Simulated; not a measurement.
# Bi2Se3 (Paraguanajuatite, R-3m): energy less the reference against volume, fitted and tested on a withheld row

System: Bi2Se3 (Paraguanajuatite, R-3m), 3 Se and 2 Bi in the cell. From the study “Phonons of Bi2Se3 (Paraguanajuatite, R-3m) against volume”.

Method: DFT PBEsol+D3(BJ), scalar-relativistic, plane waves, PAW; PAW set soft_1. Settings shared by all rows: cutoff 420 eV, 12×12×12 k-mesh, Gaussian occupations. 3 further members of the series met a limit of time or did not converge and are missing. Spin-orbit coupling is left out, which can matter for the heavy elements here. The PAW files were made for PBE; the program adapts parts of them to the functional of the run, but their partial waves stay those of PBE, an approximation that was not tested in this session. Only the zone centre was solved, so an instability at another wavevector cannot show here.

Each row is one cell with its response, relaxed at fixed volume as far as symmetry leaves anything free; energies are extrapolated to zero smearing, and E0 is that at rest; shape and atoms are relaxed in each cell where symmetry leaves them free; all runs use 12×12×12 k points and Gaussian smearing of 0.1 eV.

Results; the value marked ? is withheld:

```
volume (Å³/atom)  energy less the reference (meV/atom)
          25.018                                 17.80
           25.55                                     ?
          26.082                                  1.77
          26.614                                  0.00
          27.147                                  1.56
          27.679                                  5.85
```

Choose a law, fit it, and give the withheld energy less the reference (volume = 25.55 Å³/atom).

**Law.** Energy against volume follows the Birch–Murnaghan form, which is a polynomial in the Eulerian strain: second order (which fixes B′ at 4), a parabola in t = (V/26.614)^(−2/3) − 1. In symbols, E = c0 + c1 t + c2 t², with energy less the reference in meV/atom.

**Fit.** Least squares on 5 rows gives c0 = -0.062173, c1 = 16.4701 and c2 = 9668.39.

```
volume (Å³/atom)          t  computed     fit  computed − fit
          25.018    0.04209     17.80  17.759           0.041
          26.082   0.013552      1.77   1.937          -0.167
          26.614          0      0.00  -0.062           0.062
          27.147  -0.013132      1.56   1.389           0.171
          27.679  -0.025819      5.85   5.958          -0.108
```

The slope vanishes at t = -8.52e-4, so the minimum lies at V = 26.614 × (1 + t)^(−3/2) = 26.65 Å³/atom. There B = V d²E/dV² = (4/9)(1 + t)² (d²E/dt²) / V = 51.6 GPa.

**Prediction.** At volume = 25.55 Å³/atom, t = 0.027573, so the law predicts 7.743 meV/atom. The computed value is 7.49 meV/atom, 0.253 below the prediction. The row lies between fitted rows, so this is an interpolation. The miss is 2.1 times the rms residual of the fit, 0.122.

Wall times in the study that this comes from, which may hold more runs than are used here (PBEsol+D3(BJ), Bi2Se3, 5 atoms, k-mesh 12×12×12, cutoff 420 eV), all on 4 threads of Arm Neoverse V2, shared host:

| run | runs | wall time |
| --- | --- | --- |
| cell relaxation | 8 | 36 s to 2.1 min each |
| DFPT phonons | 6 | 17 to 22 min each |

[Logs are printed without paths, hosts, clocks, repeated set-up lines and the standing remarks that a program may print on its own settings, such as how far it seeks lower states.]

[Hosts, paths, dates, database ids (printed as entryN), source tags and the programs' standing remarks are cut or masked in the printed files.]
